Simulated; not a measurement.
# Y_Ga in GaN (P6_3mc), charge 0, part 2 of 2

Aim: the structure, spin and electronic states of Y_Ga in GaN (P6_3mc) with charge 0. The model is a cell of 72 host atoms with 1 Ga taken out and 1 Y put in.

Plane-wave PAW DFT, r2SCAN; relaxation and single points of a defect supercell.

So far: Starting point; Geometry, r2SCAN.

## Step 3: Single point

Level of this step: plane-wave PAW DFT, r2SCAN; single point of a neutral defect supercell on the structure relaxed with r2SCAN; PAW set soft_1.

Defect states can disperse in a cell of this size, so the energy is taken again at a 2×2×2 shifted mesh, on the relaxed structure. This run also reports how far each state near the gap is spread.

The sampling is now a 2×2×2 shifted mesh.

q0.point/input.yaml

```yaml
crystal:
  checkpoint: "../q0.relax.run"
  host: checkpoint
basis:
  ecutwfc: 500
  xc_grid: 2
hamiltonian:
  xc: r2scan
  pseudopotentials: { kind: paw, paw: { folder: soft_1 } }
kpoints:
  mp_grid: { grid: [2, 2, 2], shift: [0.5, 0.5, 0.5] }
scf:
  occupations: { method: fermi_dirac, width: 0.01 }
  max_iter: 100
output:
  forces: true
  eigenvalues: true
  charged_corrections:
    epsilon: [5.83, 5.83, 6.02]
    static_epsilon: [10.1, 10.1, 11.19]
    defect_position: [0.444444, 0.555556, 0.499553]
  eigenstates: { localisation: true }
  populations: true
  band_densities: [{ bands: [v1, v1] }, { bands: [c1, c1] }]
  write_density: true
  write_potential: true
  volumetric_format: npy
  elf: true
checkpoint:
  read: "../q0.relax.run"
  write: "../q0.point.run"
  compress: false
  write_wavefunctions: false
  write_every: 100000
```

Run with:

```console
$ dft run input.yaml --threads 8 --pin off --max-ram 15073MiB --backend cpu --events-out ev --progress --plain --runs-dir out
```

Numbers of over 12 decimals in the logs are rounded to 6 here.

What it wrote:

```text
[...]
crystal.checkpoint: the structure is that of <dir>, a `relax` run, at its step 5: its result, under r2scan at a charge of 0 e; 72 atoms read, 0 with a starting moment; crystal.structure_sha256 for this input is
[...]
Crystal: 72 atoms, lattice volume = 818.845 Å³
Basis set: ecut = 500 eV, 20899 PW (Γ), exchange–correlation on 144×144×160 points (8 copies of the dense FFT grid, shifted against one another)
Bands: 395, of which v1, the nominal top of the filled ones, is band 323 counted from 1 (322 counted from 0)
Symmetry: 1 space group operations
[...]
k-points: 4 of 8 (time reversal used)
[...]
Stability of the state it starts from, as read at its close in the unpolarized treatment: not read negative (Ritz values of 1 − χ₀K, real part plus size of imaginary part, from 1.1 to 1.4, by its mixing steps under no symmetry)
[...]
SCF iter   7: F=-150420.328455 eV  HF=-150420.328455 eV  |F-HF|=2.88e-9  |Δ(HF+E_count)|=   2.79e-8  Δρ=3.38e-6  dr2=6.74e-8  dr2_τ=8.16e-9  ethr=1.55e-11  ⟨swp⟩=6.0  Hψ=9594  notcnv=0
SCF 1 converged in 7 iterations: F = -150420.328455 eV  dr2 = 6.74e-8
[...]
SCF converged after 7 iterations
Free energy (F): -150420.328455 eV
[...]
Internal energy: -150420.328455 eV  (E = F + TS)
E sigma→0 (E₀):  -150420.328455 eV
Fermi energy:    11.213066 eV
[...]
--- Forces (eV/Å), atoms counted from 1 ---
  atom   1  Ga    -0.01284488     0.00261077     0.00963654
  atom   2  Ga     0.02157588     0.03823530     0.00338110
  [... 7 atoms left out ...]
  atom  10  Ga    -0.01662552    -0.00095611     0.01834063
  atom  11  N      0.06973383    -0.07534878     0.04636745
  [... 22 atoms left out ...]
  atom  34  Y     -0.13863367     0.07309964    -0.10435978
  atom  35  N      0.06380820    -0.03039237    -0.01638138
  atom  36  N     -0.01447010     0.01007519     0.01762952
  [... 3 atoms left out ...]
  atom  40  N     -0.01133168     0.00645958     0.04264432
  [... 1 atom left out ...]
  atom  42  Ga    -0.00783569     0.01544631     0.02392064
  atom  43  N      0.10408642    -0.03765619     0.05071593
  [... 22 atoms left out ...]
  atom  66  Ga    -0.02536733    -0.04098615    -0.00200203
  [... 6 atoms left out ...]
  max |Σ_I F_I| component: 9.64e-3 eV/Å
--- Band table (eV) ---
[...]
[... further k-points left out ...]
--- Löwdin populations: 72 sites ---
  site symbol       q [e]
     0     Ga     12.1481
     1     Ga     12.1651
  [... 7 atoms left out ...]
     9     Ga     12.1641
    10      N      5.8155
  [... 22 atoms left out ...]
    33      Y      9.9768
    34      N      5.8146
    35      N      5.8196
  [... 3 atoms left out ...]
    39      N      5.8212
  [... 1 atom left out ...]
    41     Ga     12.1642
    42      N      5.8157
  [... 22 atoms left out ...]
    65     Ga     12.1653
  [... 6 atoms left out ...]
  spilling = 0.001766 (of n_electrons = 646.000000)
--- Band densities, each state counted as filled ---
  window                                       electrons  max residual (eV)  cut levels
  bands: [v1, v1]                               2.000000             2.6e-9           0
  bands: [c1, c1]                               2.000000             3.0e-5           0
```

Run time: 87 s. Hardware: 8 threads of Arm Neoverse V2, shared host; peak memory 7.4 GiB.

Reading the cycles: dr2 is the Hartree energy of the density residual (eV), the measure of convergence; HF is the Harris–Foulkes estimate of the energy, which meets the free energy F at convergence.

Under r2SCAN at a 2×2×2 shifted mesh the largest force component on this structure is 0.14 eV/Å, so it isn't at rest in these settings.

From eigenstates.tsv, first k-point; energies on the run's zero. The participation number counts the atoms that a state is spread over, of 72; bands count from 0.

```
spin  band  energy (eV)  occupation  participation  largest share on  share
both   317        9.014        2.00           35.6               N11   0.09
both   318        9.081        2.00           38.0               N43   0.07
both   319        9.170        2.00           30.8               N11   0.09
both   320        9.259        2.00           38.0               N35   0.07
both   321        9.334        2.00           39.4               N43   0.05
both   322        9.408        2.00           20.0               N35   0.13
both   323       13.527        0.00           68.5               N19   0.02
both   324       14.223        0.00           54.5               Y34   0.05
both   325       14.322        0.00           60.1               N36   0.03
both   326       14.460        0.00           58.0               Y34   0.06
both   327       14.557        0.00           55.9               Y34   0.06
```

Under r2SCAN at the first k-point of a 2×2×2 shifted mesh, the highest filled state is spread over 20 of 72 atoms, and the lowest empty one, 4.12 eV above it, is spread over 69 of 72 atoms.

Löwdin populations of the atoms near the centre, and their excess over far atoms of the same element, which can also hold differences between inequivalent host sites (the log counts sites from 0):

```
atom  distance from the centre (Å)  electrons  excess
 Y34                          0.02      9.977       -
 N11                          2.17      5.816  -0.006
 N43                          2.17      5.816  -0.006
 N40                          2.17      5.821   0.000
 N35                          2.18      5.815  -0.007
 N36                          3.18      5.820  -0.002
Ga42                          3.22     12.164   0.018
Ga10                          3.22     12.164   0.018
```

Smooth density of the highest filled band in the ac plane at fractional y = 0.556, through the centre, with atoms of Ga and N and Y within 0.45 Å of it.

Values in units of 1e-2 Å⁻³, 13 rows by 16 columns, each cell a mean:
```
0.2 0.2 0.1 0.1 0.3 0.3 0.1 0.2 0.1 0.3 0.4 0.1 0.2 0.1 0.2 0.5
0.1 0.0 0.0 0.0 0.1 0.1 0.0 0.0 0.0 0.1 0.1 0.0 0.0 0.0 0.1 0.2
0.0 0.0 0.0 0.0 0.0 0.0 0.0 0.0 0.0 0.0 0.0 0.0 0.0 0.0 0.0 0.0
0.2 0.7 0.7 0.2 0.0 0.1 0.7 0.7 0.4 0.0 0.1 0.5 0.7 0.6 0.1 0.0
0.2 0.5 0.5 0.1 0.0 0.1 0.2 0.1 0.1 0.0 0.0 0.3 0.4 0.5 0.1 0.0
0.0 0.0 0.1 0.0 0.0 0.2 0.8 0.4 0.5 0.1 0.0 0.0 0.1 0.1 0.0 0.0
0.2 0.8 0.5 0.1 0.3 0.4 1.2 0.5 0.8 0.6 0.3 0.1 1.2 0.4 0.3 0.3
0.3 0.1 0.1 0.2 0.5 0.5 0.1 0.1 0.5 0.9 0.4 0.1 0.0 0.1 0.4 0.4
0.0 0.0 0.0 0.0 0.1 0.1 0.0 0.0 0.1 0.1 0.0 0.0 0.0 0.0 0.0 0.0
0.2 0.2 0.5 0.2 0.0 0.3 0.7 0.4 0.5 0.1 0.1 0.5 0.4 0.3 0.1 0.0
1.0 2.8 3.3 0.8 0.1 0.6 3.7 3.7 2.1 0.2 0.2 2.0 2.9 3.1 0.4 0.1
0.2 0.3 0.2 0.1 0.0 0.1 0.2 0.2 0.2 0.0 0.0 0.2 0.2 0.4 0.1 0.0
0.0 0.3 0.3 0.0 0.1 0.1 0.2 0.5 0.0 0.1 0.1 0.1 0.5 0.1 0.0 0.1
```
Columns run along a (9.5 Å), rows up along c (10.4 Å). Atoms in or near the plane, at fractional coordinates: Ga at (0.11, 0.50), N at (0.11, 0.19), Ga at (0.11, 0.00), N at (0.11, 0.69), Y at (0.45, 0.50), N at (0.44, 0.19), Ga at (0.44, 0.00), N at (0.44, 0.71), Ga at (0.78, 0.50), N at (0.78, 0.19), Ga at (0.78, 0.00), N at (0.78, 0.69).

Smooth density of the lowest empty band in the ac plane at fractional y = 0.556, through the centre, with atoms of Ga and N and Y within 0.45 Å of it.

Values in units of 1e-2 Å⁻³, 13 rows by 16 columns, each cell a mean:
```
 0.1  0.1  0.1  0.1  0.1  0.1  0.2  0.1  0.2  0.1  0.1  0.1  0.1  0.2  0.1  0.1
 0.1  0.2  0.2  0.1  0.1  0.1  0.1  0.1  0.1  0.1  0.1  0.1  0.2  0.2  0.1  0.1
 0.2  0.1  0.1  0.2  0.3  0.1  0.1  0.3  0.1  0.2  0.3  0.1  0.1  0.1  0.3  0.4
 0.2  1.8  1.7  0.1  0.2  0.1  1.1  2.1  0.4  0.2  0.2  0.5  2.2  0.9  0.1  0.3
 0.1  1.3  1.3  0.1  0.2  0.1  0.2  0.4  0.1  0.2  0.1  0.4  1.6  0.7  0.1  0.2
 0.2  0.2  0.2  0.3  0.3  0.2  0.1  0.1  0.0  0.2  0.3  0.3  0.1  0.2  0.3  0.2
 0.2 -0.2 -0.1  0.2  0.1  0.1  0.1  0.2  0.1  0.1  0.1  0.2 -0.4  0.1  0.1  0.1
 0.1  0.2  0.2  0.1  0.0  0.0  0.0  0.1  0.1  0.0  0.0  0.1  0.2  0.1  0.1  0.1
 0.1  0.1  0.1  0.2  0.2  0.2  0.1  0.1  0.1  0.2  0.2  0.1  0.1  0.1  0.2  0.2
 0.1  0.4  0.4  0.1  0.4  0.2  0.3  0.7  0.2  0.3  0.3  0.1  0.5  0.2  0.2  0.3
 0.2  2.1  1.8  0.1  0.2  0.1  1.5  2.9  0.5  0.1  0.1  0.5  2.4  1.2  0.1  0.1
 0.1  0.3  0.2  0.1  0.2  0.1  0.2  0.3  0.1  0.2  0.2  0.1  0.3  0.2  0.1  0.2
 0.3 -0.1  0.0  0.2  0.1  0.2  0.2 -0.3  0.3  0.2  0.1  0.2 -0.2  0.2  0.2  0.2
```
Columns run along a (9.5 Å), rows up along c (10.4 Å). Atoms in or near the plane, at fractional coordinates: Ga at (0.11, 0.50), N at (0.11, 0.19), Ga at (0.11, 0.00), N at (0.11, 0.69), Y at (0.45, 0.50), N at (0.44, 0.19), Ga at (0.44, 0.00), N at (0.44, 0.71), Ga at (0.78, 0.50), N at (0.78, 0.19), Ga at (0.78, 0.00), N at (0.78, 0.69).

Electrostatic potential energy in the ac plane at fractional y = 0.556, through the centre, with atoms of Ga and N and Y within 0.45 Å of it. With pseudopotentials it is smooth inside the atoms' cores, unlike the true potential.

Ten even steps from '0' (-37 eV) to '9' (38 eV), each cell a mean:
```
569975666568975566568985566
655555666655555666655555666
665566666666566666666566666
666666666666666666666666666
666666555666666555666666555
565566555553346555565566555
541025555630015555641025555
640015666641125666640015666
653246666665556666653246666
655556666654445666665556666
557755666520013566556765666
579985566400002566569995566
569975666410002566558985566
655555666532124666655555666
665566666655556666666566666
666666666666666666666666666
666666655666666655666666555
565566555665456555565566555
541035555641025555541025555
630015666640015666640015666
653246666654346666653246666
655556666655556666655556666
557765666557765666556765666
569985566569985566569985566
```
Columns run along a (9.5 Å; values clipped at the 3rd and 97th percentile), rows up along c (10.4 Å). Atoms in or near the plane, at fractional coordinates: Ga at (0.11, 0.50), N at (0.11, 0.19), Ga at (0.11, 0.00), N at (0.11, 0.69), Y at (0.45, 0.50), N at (0.44, 0.19), Ga at (0.44, 0.00), N at (0.44, 0.71), Ga at (0.78, 0.50), N at (0.78, 0.19), Ga at (0.78, 0.00), N at (0.78, 0.69).

From the caveats of place-levels on the r2SCAN run of this state at a 2×2×2 shifted mesh, each cut to its opening words:

- charge 0: its displacements don't fall off away from the defect: farther atoms stand 0.014 Å off the host's places

## Step 4: Results

- charge: 0
- total moment: none, the run has no spin polarisation
- energy gained in the first finished relaxation of this state as set up: 4.49 eV, from the randomly displaced start
- largest displacement from the ideal sites: 0.23 Å
- neighbours of Y34: N 2.16, N 2.17, N 2.17, N 2.19, N 3.16, Ga 3.21, Ga 3.21, Ga 3.22, Ga 3.22, Ga 3.23, Ga 3.23, Ga 3.23, Ga 3.23, Ga 3.23 Å
- move of Y34 off its site: 0.02 Å
- highest filled state at the first k-point: spread over 20 of 72 atoms
- lowest empty state at the first k-point: 4.12 eV above it, spread over 69 of 72 atoms

What this shows: At charge 0 the cell relaxes by 4.49 eV from its start (a figure that depends in part on that start) in its first finished relaxation; after the last one (r2SCAN) atoms stand up to 0.23 Å from the ideal sites; at the first k-point the highest filled state is spread over 20 of 72 atoms and the lowest empty one lies 4.12 eV above it. place-levels (r2SCAN) holds charge 0 at 0 μB, and puts (+1/0) at -0.05 eV (with band filling) and (0/−1) at 2.37 eV (with band filling) above the valence top, with a gap of 2.35 eV. The energy fell by 4.488 eV from the randomly displaced start; against the sites as typed, N35 ends farthest off, by 0.23 Å, once the mean shift is taken out. Limits: r2SCAN makes the gap too small and tends to spread out bound carriers; force components of up to 0.14 eV/Å remain in a run at the final settings.

[Logs are printed without paths, hosts, clocks, repeated set-up lines and the standing remarks that a program may print on its own settings, such as how far it seeks lower states.]

[Hosts, paths, dates, database ids (printed as entryN), source tags and the programs' standing remarks are cut or masked in the printed files.]

[A defect's name tells the site on which it was built; relaxed atoms can leave that site.]

[For some hosts the program warned that the k-mesh of the response run may be too coarse for force constants and the static dielectric constant; such warnings are not shown here.]
